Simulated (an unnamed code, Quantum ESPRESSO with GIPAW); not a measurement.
# AlCl3: which site gives which 35Cl line?

The values are calculated: DFT, PBEsol, plane-wave PAW (pslibrary 1.0.0 recipes), scalar-relativistic, GIPAW shieldings (Quantum ESPRESSO with GIPAW, a patched development version); field gradients by the unnamed code. Shieldings are without the macroscopic shape term, which is common to all sites.

```
CELL_PARAMETERS angstrom
2.95700 -5.11700 0.00000
2.95700 5.11700 0.00000
-1.92533 0.00000 5.83875
ATOMIC_POSITIONS crystal
Cl 0.78414 0.78414 0.77209
Cl 0.21586 0.21586 0.22791
Cl 0.42647 0.06952 0.77385
Cl 0.93048 0.57353 0.22615
Cl 0.57353 0.93048 0.22615
Cl 0.06952 0.42647 0.77385
Al 0.16657 0.83343 0.00000
Al 0.83343 0.16657 0.00000
```

The cell is an entry of the Crystallography Open Database. The coordinates shown are those after relaxation (atoms relaxed).

The Cl sites:

```
 site  atom no.  atoms in cell  site symmetry  surroundings  bonds (Å)
Cl(1)         1              2              m  bound to Al2      2.319
Cl(2)         3              4              1  bound to Al2      2.318
```

The lines to be assigned:

```
line  σ_iso (ppm)  relative area  span (ppm)   skew  |C_Q| (MHz)   η_Q
   A        592.1              1       261.7  -0.40        23.43  0.59
   B        589.1              2       261.2  -0.45        23.36  0.62
```

Assign each line to a crystallographic site.

By the calculation: A is Cl(1) (bound to Al2); B is Cl(2) (bound to Al2). The areas settle A and B, whose multiplicities are unique.

Measured cost of this study's runs, whether or not they are used above (AlCl3, 8 atoms), on shared hosts:

| program | run | level | k-mesh | cutoff | hardware | runs | wall time |
| --- | --- | --- | --- | --- | --- | --- | --- |
| unnamed code | SCF and fields at the nuclei | PBEsol | 4×4×3 | 420 eV | 4 threads of Arm Neoverse V1 | 1 | 1.2 s |

Each time is that of one step. Some steps read the files of earlier runs, which need not all be listed here.

[Banner, clock, file and message-heading lines were taken out of the pw.x and gipaw.x logs.]

[Logs are printed without paths, hosts, clocks, repeated set-up lines and the standing remarks that a program may print on its own settings, such as how far it seeks lower states.]

[Hosts, paths, dates, database ids (printed as entryN), source tags and the programs' standing remarks are cut or masked in the printed files.]

[This study's Quantum ESPRESSO runs used a patched development version (8.0dev).]
